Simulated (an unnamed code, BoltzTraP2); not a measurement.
**BaAlSiH: deformation potentials from strained cells**

Aim: how do the band edges of BaAlSiH move and split under small strains? The cell was relaxed beforehand at this level; its volume lies 7.6 % under that of the starting entry.

Method: DFT LDA, scalar-relativistic, plane waves, PAW, in the unnamed code.

## 1. The starting structure

Symmetry: P3m1, No. 156, trigonal system. The conventional cell has a = 4.268 Å, b = 4.268 Å, c = 5.017 Å, α = 90.00°, β = 90.00°, γ = 120.00°. Nearest to Ba lie 3 H at 2.53 Å and 3 Si at 3.38 Å and 3 Al at 3.39 Å. Al has 1 H at 1.74 Å and 3 Si at 2.49 Å nearest. Nearest to Si lie 3 Al at 2.49 Å and 3 H at 3.24 Å and 3 Ba at 3.38 Å. H has 1 Al at 1.74 Å and 3 Ba at 2.53 Å nearest. Farther neighbours are not listed.

## 2. Tight relaxation

The runs that follow take small differences, which need a base closer to rest than an ordinary relaxation gives.

Contents of input.yaml:

```yaml
crystal:
  lattice:
    - [4.2675821605, 0.0, 0.0]
    - [-2.1337910802, 3.6958345637, 0.0]
    - [0.0, 0.0, 5.0170825539]
  atoms:
    - { symbol: Ba, position: [0.0, 0.0, 0.0051501861] }
    - { symbol: Al, position: [0.6666666667, 0.3333333333, 0.4698907594] }
    - { symbol: Si, position: [0.3333333333, 0.6666666667, 0.5443505723] }
    - { symbol: H, position: [0.6666666667, 0.3333333333, 0.1235094823] }
kpoints:
  mp_grid: { grid: [9, 9, 8] }
hamiltonian:
  xc: lda
scf:
  occupations: { method: fixed }
output:
  forces: true
  stress: true
  eigenvalues: true
relax:
  adjacent_minimum: "off"
  f_tol: 0.001
  max_steps: 60
  cell: { stress_tol: 0.01 }
```

On the command line:

```sh
> dft run input.yaml --threads 2 --pin off --max-ram 5120MiB --backend cpu --events-out ev --progress --plain --runs-dir out
```

Numbers of over 12 decimals in the logs are rounded to 6 here.

Log:

```text
Engine: dft, aarch64-unknown-linux-gnu
Pseudopotentials: kind: paw
Pseudopotential: Ba, paw, valence charge 10, recommended cutoff 420 eV (normal), Ba.paw
Pseudopotential: Al, paw, valence charge 3, recommended cutoff 420 eV (normal), Al.paw
Pseudopotential: Si, paw, valence charge 4, recommended cutoff 420 eV (normal), Si.paw
[...]
cell:  # Å, volume = 79.1019 Å³
    - [4.267333, -2.8865883222510555e-11, 0]
    - [-2.133666, 3.695618, 0]
    - [0, 0, 5.015835]
  atoms:
    - { symbol: Ba, position: [-3.237850539335929e-17, -1.84977180918496e-17, 0.0052696] }
    - { symbol: Al, position: [0.666667, 0.333333, 0.469830] }
    - { symbol: Si, position: [0.333333, 0.666667, 0.544425] }
    - { symbol: H, position: [0.666667, 0.333333, 0.123376] }
[key lines of the parts left out:]
SCF converged after 4 iterations
Free energy (F): -6918.770264 eV
Fermi energy:    7.407910 eV
P = ⅓ Tr σ = -0.0047 GPa (-0.047 kbar)
```

Run time: 22 s. Hardware: 2 threads of Arm Neoverse V2, shared host; peak memory 0.43 GiB.

Little changed from the start: no atom moved by 0.005 Å and no cell edge by 0.1 %.

Numbers from this step:

| Quantity | Value |
| --- | --- |
| free energy | -6918.7703 eV |
| pressure | -0.004706 GPa |
| energy per atom | -1729.6926 eV |
| volume per atom | 19.78 Å³ |
| VBM k | 0, 0, -0.5 |
| CBM k | 0, 0.4444, 0.125 |
| gap on the ground-state mesh | 0.6327 eV |
| direct gap on the ground-state mesh | 1.263 eV |

## 3. Curvature at the band edges

Central differences along 13 directions give the curvature at each extremum. Two step lengths are used, which the caption names.

Contents of input.yaml:

```yaml
crystal:
  lattice:
    - [4.2673325918, 0.0, 0.0]
    - [-2.1336662959, 3.6956184309, 0.0]
    - [0.0, 0.0, 5.0158353459]
  atoms:
    - { symbol: Ba, position: [0.0, 0.0, 0.0052695987] }
    - { symbol: Al, position: [0.6666666667, 0.3333333333, 0.469830063] }
    - { symbol: Si, position: [0.3333333333, 0.6666666667, 0.5444254586] }
    - { symbol: H, position: [0.6666666667, 0.3333333333, 0.1233758799] }
kpoints:
  mp_grid: { grid: [9, 9, 8] }
hamiltonian:
  xc: lda
scf:
  occupations: { method: gaussian, width: 0.01 }
  n_extra_bands: 10
output:
  eigenvalues: true
  eigenstates:
    kpoints:
      - [0.0, 0.453529729, 0.176087352]
      - [0.005433337, 0.45081306, 0.176087352]
      - [0.0, 0.458235136, 0.176087352]
      - [0.0, 0.453529729, 0.182473712]
      - [0.003841949, 0.45493598, 0.176087352]
      - [0.003841949, 0.448281529, 0.176087352]
      - [0.003841949, 0.451608754, 0.18060319]
      - [0.003841949, 0.451608754, 0.171571513]
      [... 204 more points cut here ...]
checkpoint:
  read: start.run
  write: ck
  compress: false
  write_wavefunctions: false
  write_every: 100000
```

Log:

```text
[...]
Crystal: 4 atoms, lattice volume = 79.102 Å³
Basis set: ecut = 420 eV, 1511 PW (Γ)
Bands: 19, of which v1, the nominal top of the filled ones, is band 9 counted from 1 (8 counted from 0)
Symmetry: 6 space group operations
[...]
k-points: 81 of 648 (time reversal used)
[...]
--- Band table (eV; the first three rows and the last of 81) ---
  k-point 0: bands = [... 5 lower, 3.3755, 6.6871, 6.7412, 6.7412, 8.6593, 10.4377, 10.4377, 11.6980, ... 6 higher]
  k-point 1: bands = [... 5 lower, 3.2204, 6.7727, 6.7878, 6.7878, 8.7475, 10.0565, 10.0565, 11.3238, ... 6 higher]
  k-point 2: bands = [... 5 lower, 2.8289, 6.9117, 6.9117, 6.9997, 8.9955, 9.5256, 9.5256, 10.6398, ... 6 higher]
  k-point 80: bands = [... 5 lower, 1.4972, 4.4120, 5.1641, 6.9639, 10.5327, 11.5427, 11.9116, 12.2965, ... 6 higher]
[key lines of the parts left out:]
SCF converged after 3 iterations
Free energy (F): -6918.770264 eV
Fermi energy:    7.724114 eV
```

The job ended after 16 s (2 threads; peak memory 0.43 GiB).

Numbers from this step:

```yaml
gap: 0.5964 eV
least_direct_gap_at_the_extrema: 1.214 eV
```

Principal masses from central differences at 0.008 and 0.03 1/Å; none where several bands meet, where no mass tensor could be fitted or where the gap at the point is too small for a parabola. Band extrema:

```csv
band,point,k1,k2,k3,valleys in the zone,degeneracy,E - E_VBM (eV),direct gap there (eV),m1 (m_e),m2 (m_e),m3 (m_e),DOS mass of one valley (m_e),conductivity mass (m_e),non-parabolicity (1/eV)
conduction,"(0,0.45,0.18)",0,0.4535,0.1761,6,1,0.5964,1.214,0.141,0.329,0.866,0.342,0.265,-
conduction,Γ,0,0,0,1,1,1.251,1.918,0.141,0.141,1.06,0.276,0.198,-
valence,A,0,0,-0.5,1,1,0,1.648,-,-,-,-,-,-
valence,H,0.3333,0.3333,-0.5,2,1,-0.444,3.569,0.77,0.77,1.65,0.993,0.937,-
```

The refined gap is 0.596 eV, 36 meV under the value on the ground-state mesh, which misses an extremum. Spin–orbit coupling is left out, and with these heavy atoms it can move the edges and change the masses.

## 4. Strained cell: uniform, +0.5 %

Uniform scaling of the cell gives the volume potentials and the stiffness against it.

The cell differs from the one that the last finished run ended in (a 4.267 → 4.289 Å, b 4.267 → 4.289 Å, c 5.016 → 5.041 Å).

Contents of input.yaml:

```yaml
crystal:
  lattice:
    - [4.2886692548, 0.0, 0.0]
    - [-2.1443346274, 3.7140965231, 0.0]
    - [0.0, 0.0, 5.0409145226]
  atoms:
    - { symbol: Ba, position: [0.0, 0.0, 0.0052695987] }
    - { symbol: Al, position: [0.6666666667, 0.3333333333, 0.469830063] }
    - { symbol: Si, position: [0.3333333333, 0.6666666667, 0.5444254586] }
    - { symbol: H, position: [0.6666666667, 0.3333333333, 0.1233758799] }
kpoints:
  mp_grid: { grid: [6, 6, 4] }
hamiltonian:
  xc: lda
scf:
  occupations: { method: gaussian, width: 0.01 }
  n_extra_bands: 7
output:
  forces: true
  stress: true
  eigenvalues: true
  eigenstates:
    kpoints:
      - [-0.453529729, 0.453529729, -0.176087352]
      - [0.0, -0.453529729, -0.176087352]
      - [-0.453529729, 0.0, 0.176087352]
      - [0.0, 0.0, 0.0]
      - [0.0, 0.0, 0.5]
  write_potential: true
  volumetric_format: npy
relax:
  adjacent_minimum: "off"
  f_tol: 0.002
  max_steps: 30
```

Log:

```text
[...]
--- Relaxed structure (7 steps of the walk, 5 accepted, 0 SCFs on fresh bases) ---
  F+E_penalty+E_count = -6918.76138399 eV   max|allowed force component| = 6.274e-4 eV/Å
  atoms:
    - { symbol: Ba, position: [-3.241231227329389e-17, -1.8503717076008884e-17, 0.00491548] }
    - { symbol: Al, position: [0.666667, 0.333333, 0.469428] }
    - { symbol: Si, position: [0.333333, 0.666667, 0.544024] }
    - { symbol: H, position: [0.666667, 0.333333, 0.124533] }
[key lines of the parts left out:]
SCF converged after 4 iterations
Free energy (F): -6918.761384 eV
Fermi energy:    7.601965 eV
P = ⅓ Tr σ = -0.8834 GPa (-8.834 kbar)
```

The job ended after 10 s (2 threads; peak memory 0.36 GiB).

Relaxation path:

```csv
step,energy less that of the first step (eV),largest force component (eV/Å)
1,0.0000,0.0427
2,-0.0001,0.0181
3,0.0000,0.0256
4,-0.0001,0.0181
5,0.0000,0.0256
6,-0.0002,0.0074
7,-0.0002,0.0006
```

Relaxation steps 3, 5 were tried and not accepted.

Forces are held to the 6 operations that the run works with; a distortion that breaks them can't arise in this run.

Final coordinates:

```
Ba Al Si H
1.0
     4.28867    0.00000    0.00000
    -2.14433    3.71410    0.00000
     0.00000    0.00000    5.04091
Ba Al Si H
1 1 1 1
Direct
  0.00000 0.00000 0.00492
  0.66667 0.33333 0.46943
  0.33333 0.66667 0.54402
  0.66667 0.33333 0.12453
```

A gap read on the k-mesh alone can miss the band edges.

From the run's Fermi level; bands 1 to 9 are filled. Levels at the listed points:

```csv
k1,k2,k3,band 7 (eV),band 8 (eV),band 9 (eV),band 10 (eV),band 11 (eV),band 12 (eV)
-0.4535,0.4535,-0.1761,-3.244,-1.725,-0.9406,0.2506,2.202,2.992
0,-0.4535,-0.1761,-3.244,-1.725,-0.9406,0.2506,2.202,2.992
-0.4535,0,0.1761,-3.244,-1.725,-0.9406,0.2506,2.202,2.992
0,0,0,-1.062,-0.9965,-0.9965,0.8685,2.67,2.67
0,0,0.5,-0.6179,-0.6179,-0.3454,1.307,1.307,1.472
```

The pressure is -0.88 GPa.

## 5. Strained cell: uniform, -0.5 %

The opposite sign, so that central differences cancel the even orders.

The cell differs from the one that the last finished run ended in (a 4.289 → 4.246 Å, b 4.289 → 4.246 Å, c 5.041 → 4.991 Å).

input.yaml: that of step 4 with these lines changed.

```diff
@@ -2,5 +2,5 @@
   lattice:
-    - [4.2886692548, 0.0, 0.0]
-    - [-2.1443346274, 3.7140965231, 0.0]
-    - [0.0, 0.0, 5.0409145226]
+    - [4.2459959288, 0.0, 0.0]
+    - [-2.1229979644, 3.6771403388, 0.0]
+    - [0.0, 0.0, 4.9907561692]
   atoms:
```

Log:

```text
[...]
Crystal: 4 atoms, lattice volume = 77.921 Å³
Basis set: ecut = 420 eV, 1511 PW (Γ)
Bands: 16, of which v1, the nominal top of the filled ones, is band 9 counted from 1 (8 counted from 0)
Symmetry: 6 space group operations
[...]
k-points: 24 of 144 (time reversal used)
[...]
k-point 23: bands = [... 5 lower, 1.6241, 4.5664, 5.3094, 7.1235, 10.7221, 11.7588, 12.0960, 12.5045, ... 3 higher]
--- Relaxed structure (4 steps of the walk, 3 accepted, 0 SCFs on fresh bases) ---
  F+E_penalty+E_count = -6918.76136578 eV   max|allowed force component| = 7.490e-5 eV/Å
  atoms:
[...]
- { symbol: Al, position: [0.666667, 0.333333, 0.470493] }
    - { symbol: Si, position: [0.333333, 0.666667, 0.544002] }
    - { symbol: H, position: [0.666667, 0.333333, 0.122869] }
[key lines of the parts left out:]
SCF converged after 5 iterations
Free energy (F): -6918.761366 eV
Fermi energy:    7.915432 eV
P = ⅓ Tr σ = 0.9366 GPa (9.366 kbar)
```

It took 6.4 s on 2 threads; peak memory 0.36 GiB.

No atom moved by 0.005 Å in the relaxation.

From the run's Fermi level; bands 1 to 9 are filled. Levels at the listed points:

```csv
k1,k2,k3,band 7 (eV),band 8 (eV),band 9 (eV),band 10 (eV),band 11 (eV),band 12 (eV)
-0.4535,0.4535,-0.1761,-3.28,-1.763,-0.9929,0.2443,2.257,3.021
0,-0.4535,-0.1761,-3.28,-1.763,-0.9929,0.2443,2.257,3.021
-0.4535,0,0.1761,-3.28,-1.763,-0.9929,0.2443,2.257,3.021
0,0,0,-1.072,-1.032,-1.032,0.9314,2.693,2.693
0,0,0.5,-0.6395,-0.6395,-0.3537,1.293,1.293,1.632
```

The pressure is 0.94 GPa.

## 6. Strained cell: along x, +0.5 %

A stretch along x gives the potentials and stresses for that axis.

The cell differs from the one that the last finished run ended in (a 4.246 → 4.289 Å, b 4.246 → 4.273 Å, c 4.991 → 5.016 Å).

input.yaml: that of step 5 with these lines changed.

```diff
@@ -2,5 +2,5 @@
   lattice:
-    - [4.2459959288, 0.0, 0.0]
-    - [-2.1229979644, 3.6771403388, 0.0]
-    - [0.0, 0.0, 4.9907561692]
+    - [4.2886692548, 0.0, 0.0]
+    - [-2.1443346274, 3.6956184309, 0.0]
+    - [0.0, 0.0, 5.0158353459]
   atoms:
```

Log:

```text
[...]
Crystal: 4 atoms, lattice volume = 79.497 Å³
Basis set: ecut = 420 eV, 1519 PW (Γ)
Bands: 16, of which v1, the nominal top of the filled ones, is band 9 counted from 1 (8 counted from 0)
Symmetry: 2 space group operations
[...]
k-points: 47 of 144 (time reversal used)
[...]
--- Relaxed structure (5 steps of the walk, 4 accepted, 0 SCFs on fresh bases) ---
  F+E_penalty+E_count = -6918.76395433 eV   max|allowed force component| = 2.121e-4 eV/Å
  atoms:
    - { symbol: Ba, position: [0.000403825, 0.000807651, 0.00525263] }
    - { symbol: Al, position: [0.666619, 0.333238, 0.470018] }
    - { symbol: Si, position: [0.333008, 0.666017, 0.543976] }
    - { symbol: H, position: [0.666635, 0.333270, 0.123655] }
[key lines of the parts left out:]
SCF converged after 3 iterations
Free energy (F): -6918.763954 eV
Fermi energy:    7.699911 eV
P = ⅓ Tr σ = -0.3475 GPa (-3.475 kbar)
```

Wall time 15 s (2 threads); peak memory 0.4 GiB.

No atom moved by 0.005 Å in the relaxation.

From the run's Fermi level; bands 1 to 9 are filled. Levels at the listed points:

```csv
k1,k2,k3,band 7 (eV),band 8 (eV),band 9 (eV),band 10 (eV),band 11 (eV),band 12 (eV)
-0.4535,0.4535,-0.1761,-3.246,-1.725,-0.9496,0.2606,2.229,3.016
0,-0.4535,-0.1761,-3.244,-1.761,-0.9511,0.2336,2.228,2.99
-0.4535,0,0.1761,-3.246,-1.725,-0.9496,0.2606,2.229,3.016
0,0,0,-1.052,-1.03,-0.9962,0.8798,2.665,2.688
0,0,0.5,-0.6404,-0.6149,-0.3389,1.281,1.304,1.522
```

## 7. Strained cell: along x, -0.5 %

The opposite sign, so that central differences cancel the even orders.

The cell differs from the one that the last finished run ended in (a 4.289 → 4.246 Å, b 4.273 → 4.262 Å, γ 120.1 → 119.9°).

input.yaml: that of step 6 with these lines changed.

```diff
@@ -2,4 +2,4 @@
   lattice:
-    - [4.2886692548, 0.0, 0.0]
-    - [-2.1443346274, 3.6956184309, 0.0]
+    - [4.2459959288, 0.0, 0.0]
+    - [-2.1229979644, 3.6956184309, 0.0]
     - [0.0, 0.0, 5.0158353459]
```

Log:

```text
[...]
Crystal: 4 atoms, lattice volume = 78.706 Å³
Basis set: ecut = 420 eV, 1511 PW (Γ)
Bands: 16, of which v1, the nominal top of the filled ones, is band 9 counted from 1 (8 counted from 0)
Symmetry: 2 space group operations
[...]
k-points: 47 of 144 (time reversal used)
[...]
--- Relaxed structure (6 steps of the walk, 5 accepted, 0 SCFs on fresh bases) ---
  F+E_penalty+E_count = -6918.76377821 eV   max|allowed force component| = 9.939e-4 eV/Å
  atoms:
    - { symbol: Ba, position: [-0.000417452, -0.000834905, 0.00521166] }
    - { symbol: Al, position: [0.666691, 0.333382, 0.469916] }
    - { symbol: Si, position: [0.333653, 0.667305, 0.544018] }
    - { symbol: H, position: [0.666741, 0.333481, 0.123755] }
[key lines of the parts left out:]
SCF converged after 2 iterations
Free energy (F): -6918.763778 eV
Fermi energy:    7.805008 eV
P = ⅓ Tr σ = 0.3490 GPa (3.490 kbar)
```

Elapsed: 17 s, on 2 threads; peak memory 0.4 GiB; 33 s of CPU time.

Hardly anything moved in the relaxation; the energy changed by under 0.2 meV an atom.

From the run's Fermi level; bands 1 to 9 are filled. Levels at the listed points:

```csv
k1,k2,k3,band 7 (eV),band 8 (eV),band 9 (eV),band 10 (eV),band 11 (eV),band 12 (eV)
-0.4535,0.4535,-0.1761,-3.268,-1.753,-0.9734,0.2444,2.24,3.007
0,-0.4535,-0.1761,-3.271,-1.716,-0.9716,0.2711,2.241,3.034
-0.4535,0,0.1761,-3.268,-1.753,-0.9734,0.2444,2.24,3.007
0,0,0,-1.073,-1.023,-0.9876,0.9302,2.685,2.708
0,0,0.5,-0.6333,-0.6061,-0.3499,1.295,1.33,1.601
```

## 8. Strained cell: along z, +0.5 %

A stretch along z gives the potentials and stresses for that axis.

The cell differs from the one that the last finished run ended in (a 4.246 → 4.267 Å, c 5.016 → 5.041 Å; other edges change by under 0.2 %).

input.yaml: that of step 7 with these lines changed.

```diff
@@ -2,5 +2,5 @@
   lattice:
-    - [4.2459959288, 0.0, 0.0]
-    - [-2.1229979644, 3.6956184309, 0.0]
-    - [0.0, 0.0, 5.0158353459]
+    - [4.2673325918, 0.0, 0.0]
+    - [-2.1336662959, 3.6956184309, 0.0]
+    - [0.0, 0.0, 5.0409145226]
   atoms:
```

Log:

```text
[...]
Crystal: 4 atoms, lattice volume = 79.497 Å³
Basis set: ecut = 420 eV, 1511 PW (Γ)
Bands: 16, of which v1, the nominal top of the filled ones, is band 9 counted from 1 (8 counted from 0)
Symmetry: 6 space group operations
[...]
k-points: 24 of 144 (time reversal used)
[...]
k-point 23: bands = [... 5 lower, 1.4539, 4.3725, 5.1083, 6.9159, 10.4569, 11.4776, 11.8510, 12.2156, ... 3 higher]
--- Relaxed structure (5 steps of the walk, 5 accepted, 0 SCFs on fresh bases) ---
  F+E_penalty+E_count = -6918.76414383 eV   max|allowed force component| = 1.313e-3 eV/Å
  atoms:
[...]
- { symbol: Al, position: [0.666667, 0.333333, 0.469315] }
    - { symbol: Si, position: [0.333333, 0.666667, 0.544091] }
    - { symbol: H, position: [0.666667, 0.333333, 0.124621] }
[key lines of the parts left out:]
SCF converged after 4 iterations
Free energy (F): -6918.764144 eV
Fermi energy:    7.702549 eV
P = ⅓ Tr σ = -0.2147 GPa (-2.147 kbar)
```

Elapsed: 8 s, on 2 threads; peak memory 0.36 GiB; 15 s of CPU time.

[end of part 1 of 2]

[Launcher and loader lines and one remark on files are left out of these logs.]

[Logs are printed without paths, hosts, clocks, repeated set-up lines and the standing remarks that a program may print on its own settings, such as how far it seeks lower states.]

[Hosts, paths, dates, database ids (printed as entryN), source tags and the programs' standing remarks are cut or masked in the printed files.]
